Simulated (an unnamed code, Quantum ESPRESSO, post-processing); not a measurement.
# Screening and band shifts of 1T-MgCl2, 1 layer, part 5 of 6

Wanted: polarisability and gap of 1T-MgCl2, 1 layer against a perpendicular field.

Quantum ESPRESSO 7.5; plane-wave DFT, vdW-DF-cx, GBRV ultrasoft pseudopotentials made under PBE; geometry and cross-check by the unnamed code with PAW datasets.

So far. Step 11 (Self-consistent run: field -0.2 V/Å): The dipole goes from -0.0000 to -0.0484 e Å, 0.2419 e Å per V/Å. Step 12 (Electrostatic potential): The slope in the vacuum is -0.200 eV/Å for an applied -0.20 V/Å, as it should be.

## (13) Bands along a path: field -0.2 V/Å

Contents of f3.bands.in:

```
&control
  prefix = 'f3.bands'
  outdir = './out'
  pseudo_dir = './pseudo'
  calculation = 'bands'
  tefield = .true.
  dipfield = .true.
/
&system
  ibrav = 0
  nat = 3
  ntyp = 2
  ecutwfc = 40
  ecutrho = 200
  input_dft = 'vdw-df-cx'
  occupations = 'smearing'
  smearing = 'fd'
  degauss = 0.004
  edir = 3
  emaxpos = 0.97
  eopreg = 0.04
  eamp = -0.00388938
  nbnd = 18
/
&electrons
  conv_thr = 1e-07
  mixing_beta = 0.4
  electron_maxstep = 120
  mixing_mode = 'local-TF'
/
ATOMIC_SPECIES
  Cl  35.4500  cl_pbe_v1.4.uspp.F.UPF
  Mg  24.3050  mg_pbe_v1.4.uspp.F.UPF
CELL_PARAMETERS angstrom
  3.67007034047250 0.00000000000000 0.00000000000000
  -1.83503517023625 3.17837414852499 -0.00000000000000
  0.00000000000000 0.00000000000000 19.18798560320000
ATOMIC_POSITIONS crystal
  Cl  0.666666666667 0.333333333333 0.428316550165
  Mg  -0.000000000000 0.000000000000 0.499999936859
  Cl  0.333333333333 0.666666666667 0.571683512976
K_POINTS crystal_b
4
  0.0000000000 0.0000000000 0.0000000000 14
  0.5000000000 0.0000000000 0.0000000000 14
  0.3333333333 0.3333333333 0.0000000000 14
  0.0000000000 0.0000000000 0.0000000000 1
```

Started as:

```bash
$ cp -r out/f3.save out/f3.bands.save
$ cp out/f3.xml out/f3.bands.xml
$ OMP_NUM_THREADS=1 mpirun -n 4 pw.x -nk 4 -in f3.bands.in > f3.bands.out
```

Numbers of over 12 decimals in the logs are rounded to 6 here.

The program printed:

```text
[banner, memory and clock lines left out]
Program PWSCF v.7.5 starts
[citation notice left out]

[...]
bravais-lattice index     =            0
     lattice parameter (alat)  =       6.9354  a.u.
     unit-cell volume          =    1510.4467 (a.u.)^3
     number of atoms/cell      =            3
     number of atomic types    =            2
     number of electrons       =        24.00
     number of Kohn-Sham states=           18
     kinetic-energy cutoff     =      40.0000  Ry
     charge density cutoff     =     200.0000  Ry
     Exchange-correlation= VDW-DF-CX
                           (   1   4  27   0   1   0   0)

[...]
PseudoPot. # 1 for Cl read from file:
     ./pseudo/cl_pbe_v1.4.uspp.F.UPF
     Pseudo is Ultrasoft + core correction, Zval =  7.0
     Generated by new atomic code, or converted to UPF format
     Using radial grid of  909 points,  6 beta functions with:
                l(1) =   0
                l(2) =   0
                l(3) =   1
                l(4) =   1
                l(5) =   2
                l(6) =   2
     Q(r) pseudized with  8 coefficients,  rinner =    1.300   1.300   1.300
                                                       1.300   1.300

     PseudoPot. # 2 for Mg read from file:
     ./pseudo/mg_pbe_v1.4.uspp.F.UPF
     Pseudo is Ultrasoft, Zval = 10.0
     Generated by new atomic code, or converted to UPF format
     Using radial grid of  821 points,  7 beta functions with:
                l(1) =   0
                l(2) =   0
                l(3) =   0
                l(4) =   1
                l(5) =   1
                l(6) =   2
                l(7) =   2
     Q(r) pseudized with  8 coefficients,  rinner =    1.200   1.200   1.200
                                                       1.200   1.200

     atomic species   valence    mass     pseudopotential
     Cl                7.00    35.45000     Cl( 1.00)
     Mg               10.00    24.30500     Mg( 1.00)

     No symmetry found

[...]
number of k points=    43  Fermi-Dirac smearing, width (Ry)=  0.0040
[...]
Dense  grid:    72127 G-vectors     FFT dimensions: (  32,  32, 180)

     Smooth grid:    51373 G-vectors     FFT dimensions: (  27,  27, 150)

     The potential is recalculated from file :
     ./out/f3.bands.save/charge-density

     negative rho (up, down):  2.922E-02 0.000E+00

     %%%%%%%%%%%%%%%%%%%%%%%%%%%%%%%%%%%%%%%%%%%%%%%%%%%%%%%%%%%%%%%%%%%%%%%%
     %                                                                      %
     % You are using vdW-DF, which was implemented by the Thonhauser group. %
     % possible and the two reviews that describe the various versions:     %
     %                                                                      %
     %                                                                      %
     % If you are calculating stress with vdW-DF, please also cite:         %
     %                                                                      %
     %                                                                      %
     %%%%%%%%%%%%%%%%%%%%%%%%%%%%%%%%%%%%%%%%%%%%%%%%%%%%%%%%%%%%%%%%%%%%%%%%

     %%%%%%%%%%%%%%%%%%%%%%%%%%%%%%%%%%%%%%%%%%%%%%%%%%%%%%%%%%%%%%%%%%%%%%%%
     %                                                                      %
     %  vdW-DF NEWS:                                                        %
     %                                                                      %
     %  * vdW-DF3 is now available. DOI: 10.1021/acs.jctc.0c00471           %
     %    use with input_dft = 'vdW-DF3-opt1' or 'vdW-DF3-opt2'             %
     %                                                                      %
     %  * Unscreened and range-separated hybrid vdW-DF-cx functionals       %
     %    DOI: 10.1063/1.4986522 and 10.1088/1361-648X/ac2ad2               %
     %    use with input_dft = 'vdW-DF-cx0'    and 'vdW-DF-ahcx'            %
     %  * Unscreened and range-separated hybrid vdW-DF2-b86r functionals    %
     %    DOI: 10.1063/1.4986522 and DOI: 10.1103/PhysRevX.12.041003        %
     %    use with input_dft = 'vdW-DF2-br0' and 'vdW-DF2-ahbr'             %
     %                                                                      %
     %%%%%%%%%%%%%%%%%%%%%%%%%%%%%%%%%%%%%%%%%%%%%%%%%%%%%%%%%%%%%%%%%%%%%%%%

     Adding external electric field

     Computed dipole along edir(3) :
        Dipole               -0.0914 Ry au,         -0.2324 Debye
        Dipole field         -0.0008 Ry au,

        E field amplitude [Ha a.u.]: -3.8894E-03
        Potential amp.       -0.2178 Ry
        Total length         34.8096 bohr

     Starting wfcs are   13 randomized atomic wfcs +    5 random wfcs

     Band Structure Calculation
     Davidson diagonalization with overlap

     ethr =  4.17E-10,  avg # of iterations = 56.2

     End of band structure calculation

          k = 0.0000 0.0000 0.0000 (  6343 PWs)   bands (ev):

   -78.5312 -45.2814 -45.2744 -45.2744 -18.7165 -18.0477  -7.7523  -5.7245
    -5.7245  -5.5769  -5.3293  -5.3293   0.5945   1.7227   2.0847   2.8247
     3.1383   4.6730

          k = 0.0357 0.0206 0.0000 (  6355 PWs)   bands (ev):

   -78.5312 -45.2814 -45.2745 -45.2745 -18.7101 -18.0446  -7.7470  -5.7930
    -5.7347  -5.5444  -5.3625  -5.3328   0.6381   1.7498   2.1217   2.8420
     3.1522   4.6842

[...]
```

Band numbers count within the set of bands kept for display. The electronic bands at the labelled points (eV, zero at the highest filled level of the SCF mesh; v1 is the highest filled band, c1 the lowest empty one):

```
  point     v4     v3     v2     v1    c1
      Γ  -0.40  -0.25   0.00   0.00  5.92
halfway  -0.94  -0.75  -0.17  -0.13  7.26
      M  -1.03  -0.89  -0.38  -0.35  7.00
halfway  -1.56  -1.03  -0.52  -0.32  7.60
      K  -2.09  -1.41  -0.46  -0.38  8.01
halfway  -1.31  -0.65  -0.45  -0.11  7.67
      Γ  -0.40  -0.25   0.00   0.00  5.92
```

The electronic bands as a text plot (rows in eV):

```
    7.8 |                          +++++++++++++++++++
    7.3 |          +++++++      +++                   ++
    6.9 |       +++       ++++++                        +++
    6.4 |    +++                                           ++
    5.9 |++++                                                ++++
    5.5 |
    5.0 |
    4.6 |
    4.1 |
    3.7 |
    3.2 |
    2.7 |
    2.3 |
    1.8 |
    1.4 |
    0.9 |
    0.4 |
    0.0 |***************                      *******************
   -0.5 |**********    ******************************************
   -0.9 |    *** ********************         ******    *****
   -1.4 |       ***             **** *********   ********
   -1.9 |          **               ****  *******  ***
   -2.3 |********************************************************
   -2.8 |              ****************************
         Γ                   M           K                      Γ
```

Upper empty bands that drop with the field can be states of the vacuum, held by the sawtooth; they depend on the cell's width.

Along this path the valence top lies at Γ and the conduction bottom at Γ.

## (14) Valence density

plot_num = 0 writes the valence density.

Contents of f0.rho.in:

```
&inputpp
  prefix = 'f0'
  outdir = './out'
  filplot = 'f0.rho.dat'
  plot_num = 0
/
```

Started as:

```bash
$ OMP_NUM_THREADS=1 mpirun -n 4 pp.x -in f0.rho.in > f0.rho.out
```

The program printed:

```text
[banner, memory and clock lines left out]
Program POST-PROC v.7.5 starts

          URL

     ./out/f0.save/

     IMPORTANT: XC functional enforced from input :
     Exchange-correlation= VDW-DF-CX
                           (   1   4  27   0   1   0   0)
     Any further DFT definition will be discarded
     Please, verify this is what you really want

     negative rho (up, down):  2.922E-02 0.000E+00

     %%%%%%%%%%%%%%%%%%%%%%%%%%%%%%%%%%%%%%%%%%%%%%%%%%%%%%%%%%%%%%%%%%%%%%%%
     %                                                                      %
     % You are using vdW-DF, which was implemented by the Thonhauser group. %
     % possible and the two reviews that describe the various versions:     %
     %                                                                      %
     %                                                                      %
     % If you are calculating stress with vdW-DF, please also cite:         %
     %                                                                      %
     %                                                                      %
     %%%%%%%%%%%%%%%%%%%%%%%%%%%%%%%%%%%%%%%%%%%%%%%%%%%%%%%%%%%%%%%%%%%%%%%%

     %%%%%%%%%%%%%%%%%%%%%%%%%%%%%%%%%%%%%%%%%%%%%%%%%%%%%%%%%%%%%%%%%%%%%%%%
     %                                                                      %
     %  vdW-DF NEWS:                                                        %
     %                                                                      %
     %  * vdW-DF3 is now available. DOI: 10.1021/acs.jctc.0c00471           %
     %    use with input_dft = 'vdW-DF3-opt1' or 'vdW-DF3-opt2'             %
     %                                                                      %
     %  * Unscreened and range-separated hybrid vdW-DF-cx functionals       %
     %    DOI: 10.1063/1.4986522 and 10.1088/1361-648X/ac2ad2               %
     %    use with input_dft = 'vdW-DF-cx0'    and 'vdW-DF-ahcx'            %
     %  * Unscreened and range-separated hybrid vdW-DF2-b86r functionals    %
     %    DOI: 10.1063/1.4986522 and DOI: 10.1103/PhysRevX.12.041003        %
     %    use with input_dft = 'vdW-DF2-br0' and 'vdW-DF2-ahbr'             %
     %                                                                      %
     %%%%%%%%%%%%%%%%%%%%%%%%%%%%%%%%%%%%%%%%%%%%%%%%%%%%%%%%%%%%%%%%%%%%%%%%

     Adding external electric field

     Computed dipole along edir(3) :
        Dipole               -0.0000 Ry au,         -0.0000 Debye
        Dipole field         -0.0000 Ry au,

        Potential amp.        0.0000 Ry
        Total length         34.8096 bohr

     Calling punch_plot, plot_num =   0
     Writing data to file  f0.rho.dat
     Message from routine chdens:
     namelist plot not found or invalid, exiting

Note: The following floating-point exceptions are signalling: IEEE_UNDERFLOW_FLAG
Note: The following floating-point exceptions are signalling: IEEE_UNDERFLOW_FLAG
Note: The following floating-point exceptions are signalling: IEEE_UNDERFLOW_FLAG
Note: The following floating-point exceptions are signalling: IEEE_UNDERFLOW_FLAG
```

This step gave:

- electrons by integration: 24.00 e

The valence density, planar mean oscillates, so the rows of the table below give means over windows of 1 Å about each position, cut where the curve ends. Its maxima inside the range that stand out by 2 % of the span (Å: e/Å³): 8.4: 0.429, 9.6: 1.33, 10.8: 0.429. Its minima: 9.1: 0.281, 10.1: 0.281.

Mean over planes. The valence density, planar mean by z; means over each step:

z (Å), valence density, planar mean (e/Å³) and a bar:
```
        5       0.00 
        6       0.00 
        7       0.06 ###
        8       0.37 #################
        9       0.48 ######################
       10       0.64 ##############################
       11       0.40 ###################
       12       0.11 #####
       13       0.00 
       14       0.00 
       15       0.00
```

Valence density in the ca plane at fractional y = 0.000, with atoms of Mg within 0.2 Å of it. It is the smooth field of the valence electrons, not physical close to the nuclei.

Ten steps, logarithmic in the rise over the least value, from '0' (0 e/Å³) to '9' (35 e/Å³), each cell a mean:
```
00000000000000000000002686100000000000000000
00000000000000000000000232000000000000000000
00000000000000000000000000000000000000000000
00000000000000000001110000111000000000000000
00000000000000000001111000111100000000000000
00000000000000000001111000111100000000000000
00000000000000000000110000011000000000000000
00000000000000000000000111000000000000000000
00000000000000000000001564100000000000000000
00000000000000000000002897100000000000000000
```
Columns run along c (16.0 Å, from fractional 0.05 to 0.88 of the cell), rows up along a (3.7 Å). Atoms in or near the plane, at fractional coordinates: Mg at (0.50, 0.00).

The density integrates to 24.000 electrons, as the 24 of the input ask.

## (15) Valence density

Contents of f2.rho.in:

```
&inputpp
  prefix = 'f2'
  outdir = './out'
  filplot = 'f2.rho.dat'
  plot_num = 0
/
```

Started as:

```bash
$ OMP_NUM_THREADS=1 mpirun -n 4 pp.x -in f2.rho.in > f2.rho.out
```

## (16) Charge moved by a field of 0.2 V/Å

Read from the output:

- largest charge moved across a plane: 9.33e-4 e/Å²
- dipole step: -0.7506 eV

The planar mean by z:

z (Å), planar mean (e/Å³) and a bar from the least value:
```
      3.0    0.00000 ###############
      3.5    0.00000 ###############
      4.0    0.00000 ###############
      4.5    0.00000 ###############
      5.0    0.00001 ###############
      5.5    0.00003 ###############
      6.0    0.00009 #################
      6.5    0.00023 ####################
      7.0    0.00055 ###########################
      7.5    0.00069 ##############################
      8.0    0.00027 #####################
      8.5   -0.00004 ##############
      9.0   -0.00043 #####
      9.5   -0.00012 ############
     10.0    0.00039 #######################
     10.5    0.00019 ###################
     11.0   -0.00016 ###########
     11.5   -0.00055 ###
     12.0   -0.00067 
     12.5   -0.00032 ########
     13.0   -0.00012 ############
     13.5   -0.00004 ##############
     14.0   -0.00001 ###############
     14.5    0.00000 ###############
     15.0    0.00000 ###############
     15.5    0.00000 ###############
     16.0    0.00000 ###############
```

Table of running integral, electrons below z by z:

z (Å), running integral, electrons below z (e/Å²) and a bar:
```
        3    0.00000 
        4    0.00000 
        5    0.00000 
        6    0.00004 #
        7    0.00033 ###########
        8    0.00089 ##############################
        9    0.00078 ##########################
       10    0.00075 #########################
       11    0.00090 ##############################
       12    0.00037 ############
       13    0.00005 ##
       14    0.00000 
       15    0.00000 
       16    0.00000
```

## (17) Polarisability from the dipole between 0 and 0.1 V/A

Read from the output:

```
change of slope in the vacuum : 0.10000 eV/Å
polarisability a cell         : 3.487 Å³
sheet polarisability 4πα/A    : 3.756 Å
```

Change of the potential energy, second field less first against z:

z (Å), change of the potential energy, second field less first (eV) and a bar from the least value:
```
      0.0     -0.385 #######
      0.5     -0.721 
      1.0     -0.671 #
      1.5     -0.621 ##
      2.0     -0.571 ###
      2.5     -0.521 ####
      3.0     -0.471 #####
      3.5     -0.421 ######
      4.0     -0.371 #######
      4.5     -0.321 ########
      5.0     -0.271 #########
      5.5     -0.221 ###########
      6.0     -0.173 ############
      6.5     -0.126 #############
      7.0     -0.084 #############
      7.5     -0.055 ##############
      8.0     -0.040 ##############
      8.5     -0.032 ###############
      9.0     -0.022 ###############
      9.5     -0.004 ###############
     10.0      0.016 ################
     10.5      0.029 ################
     11.0      0.037 ################
     11.5      0.048 ################
     12.0      0.072 #################
     12.5      0.110 ##################
     13.0      0.155 ##################
     13.5      0.204 ###################
     14.0      0.254 #####################
     14.5      0.303 ######################
     15.0      0.353 #######################
     15.5      0.403 ########################
     16.0      0.453 #########################
     16.5      0.503 ##########################
     17.0      0.553 ###########################
     17.5      0.603 ############################
     18.0      0.653 #############################
     18.5      0.703 ##############################
     19.0     -0.026 ###############
```

## (18) Dipole against field

Dipole along the normal, dipole moment against applied field:

```
applied field (V/Å)  dipole along the normal, dipole moment (e·Å)
             -0.200                                       -0.0484
              0.000                                             0
              0.100                                        0.0242
              0.200                                        0.0484
```

## (19) Cross-check with the unnamed code: field 0.1 V/Å

A second code with its own PAW datasets, on the same atoms.

Level of this step: plane-wave DFT, PBE, unnamed-code PAW (unnamed code).

Contents of input.yaml:

```yaml
crystal:
  lattice:
    - [3.6700703405, 0.0, 0.0]
    - [-1.8350351702, 3.1783741485, 0.0]
    - [0.0, 0.0, 19.1879856032]
  atoms:
    - { symbol: Cl, position: [0.6666666667, 0.3333333333, 0.4283165502] }
    - { symbol: Mg, position: [0.0, 0.0, 0.4999999369] }
    - { symbol: Cl, position: [0.3333333333, 0.6666666667, 0.571683513] }
kpoints:
  mp_grid: { grid: [12, 12, 1] }
hamiltonian:
  xc: pbe
scf:
  occupations: { method: fermi_dirac, width: 0.054 }
  convergence: { dr2_threshold: 1.0e-09 }
efield:
  axis: 3
  dipole_correction: true
  ramp_position: 0.97
  ramp_width: 0.04
  amplitude: 0.1
output:
  write_potential: true
  write_density: true
  volumetric_format: npy
```

Started as:

```bash
$ dft run input.yaml --threads 4 --pin off --max-ram 8192MiB --backend cpu --events-out ev --progress --plain --runs-dir out
```

The program printed:

```text
[...]
Crystal: 3 atoms, lattice volume = 223.825 Å³
Basis set: ecut = 420 eV, 4361 PW (Γ)
Bands: 16, of which v1, the nominal top of the filled ones, is band 12 counted from 1 (11 counted from 0)
Symmetry: 6 space group operations
k-points: 19 of 144 (time reversal used)
[...]
SCF iter   1: F=—  HF=-4088.732898 eV  |F-HF|=—  |Δ(HF+E_count)|=         —  Δρ=1.75e-2  dr2=1.15e0  ethr=3.10e-3  p=0.029 e·Å  D=2.35e-2 V/Å  ΔV_dip=-0.45 eV  dr2_dipole=1.06e-4  V_vac-E_F(+/−)=6.37/5.06 eV  ⟨swp⟩=8.3  Hψ=1982  notcnv=0
[...]
SCF iter  10: F=-4088.407946 eV  HF=-4088.407946 eV  |F-HF|=1.96e-11  |Δ(HF+E_count)|=  8.55e-10  Δρ=2.57e-7  dr2=1.13e-10  ethr=4.17e-12  p=0.024 e·Å  D=1.95e-2 V/Å  ΔV_dip=-0.37 eV  dr2_dipole=4.91e-12  V_vac-E_F(+/−)=5.86/4.47 eV  ⟨swp⟩=4.6  Hψ=1120  notcnv=0
SCF 1 converged in 10 iterations: F = -4088.407946 eV  dr2 = 1.13e-10
[...]
WARN: The output density's exchange-correlation potential varies sharply where the density is thin. Do not read a vacuum level from v_tot or v_xc, or from such a field of the output density. On a cell that repeats whose density bears no net charge and no dipole along the vacuum's axis use v_es (v_loc + v_h of the components); under efield.dipole_correction with no amplitude use v_es + v_field, which holds any externa [...]
SCF converged after 10 iterations
Free energy (F): -4088.407946 eV
[...]
Internal energy: -4088.407946 eV  (E = F + TS)
E sigma→0 (E₀):  -4088.407946 eV
Fermi energy:    -2.167586 eV
Dipole field:    D = 0.019478 V/Å  (p = 0.024094 e·Å, saw-weighted, corrected)
Work function:   not extracted (applied field tilts the vacuum); planar V_es + V_field profile in the machine report
[...]
--- Band table (eV; the first three rows and the last of 19) ---
  k-point 0: bands = [... 8 lower, -5.6022, -5.4665, -5.2310, -5.2310, 0.7417, 1.9775, 2.5559, 3.0738]
  k-point 1: bands = [... 8 lower, -5.6565, -5.4228, -5.3600, -5.2490, 0.9809, 2.1997, 2.6658, 3.1601]
  k-point 2: bands = [... 8 lower, -5.8068, -5.7924, -5.3320, -5.3056, 1.5444, 2.6282, 2.9997, 3.4031]
  k-point 18: bands = [... 8 lower, -7.3234, -6.6368, -5.6576, -5.6197, 2.6799, 4.3126, 4.3286, 5.1984]
```

Wall time 4.2 s (4 threads); peak memory 0.41 GiB.

Numbers from this step:

* free energy: -4088.4079 eV
* Fermi energy: -2.168 eV
* gap by band count: 5.973 eV
* dipole along the normal: 0.02409 e·Å

At 0.1 V/Å the unnamed code's dipole is 0.0241 e Å against 0.0242 from pw.x, under another functional.

(Continued in part 6 of 6.)

[Logs are printed without paths, hosts, clocks, repeated set-up lines and the standing remarks that a program may print on its own settings, such as how far it seeks lower states.]

[Hosts, paths, dates, database ids (printed as entryN), source tags and the programs' standing remarks are cut or masked in the printed files.]

[Maps of the electrostatic potential energy from the unnamed code leave out the sawtooth potential of an applied field or a dipole correction, so their vacuum need not be flat; planar profiles and work functions include it.]
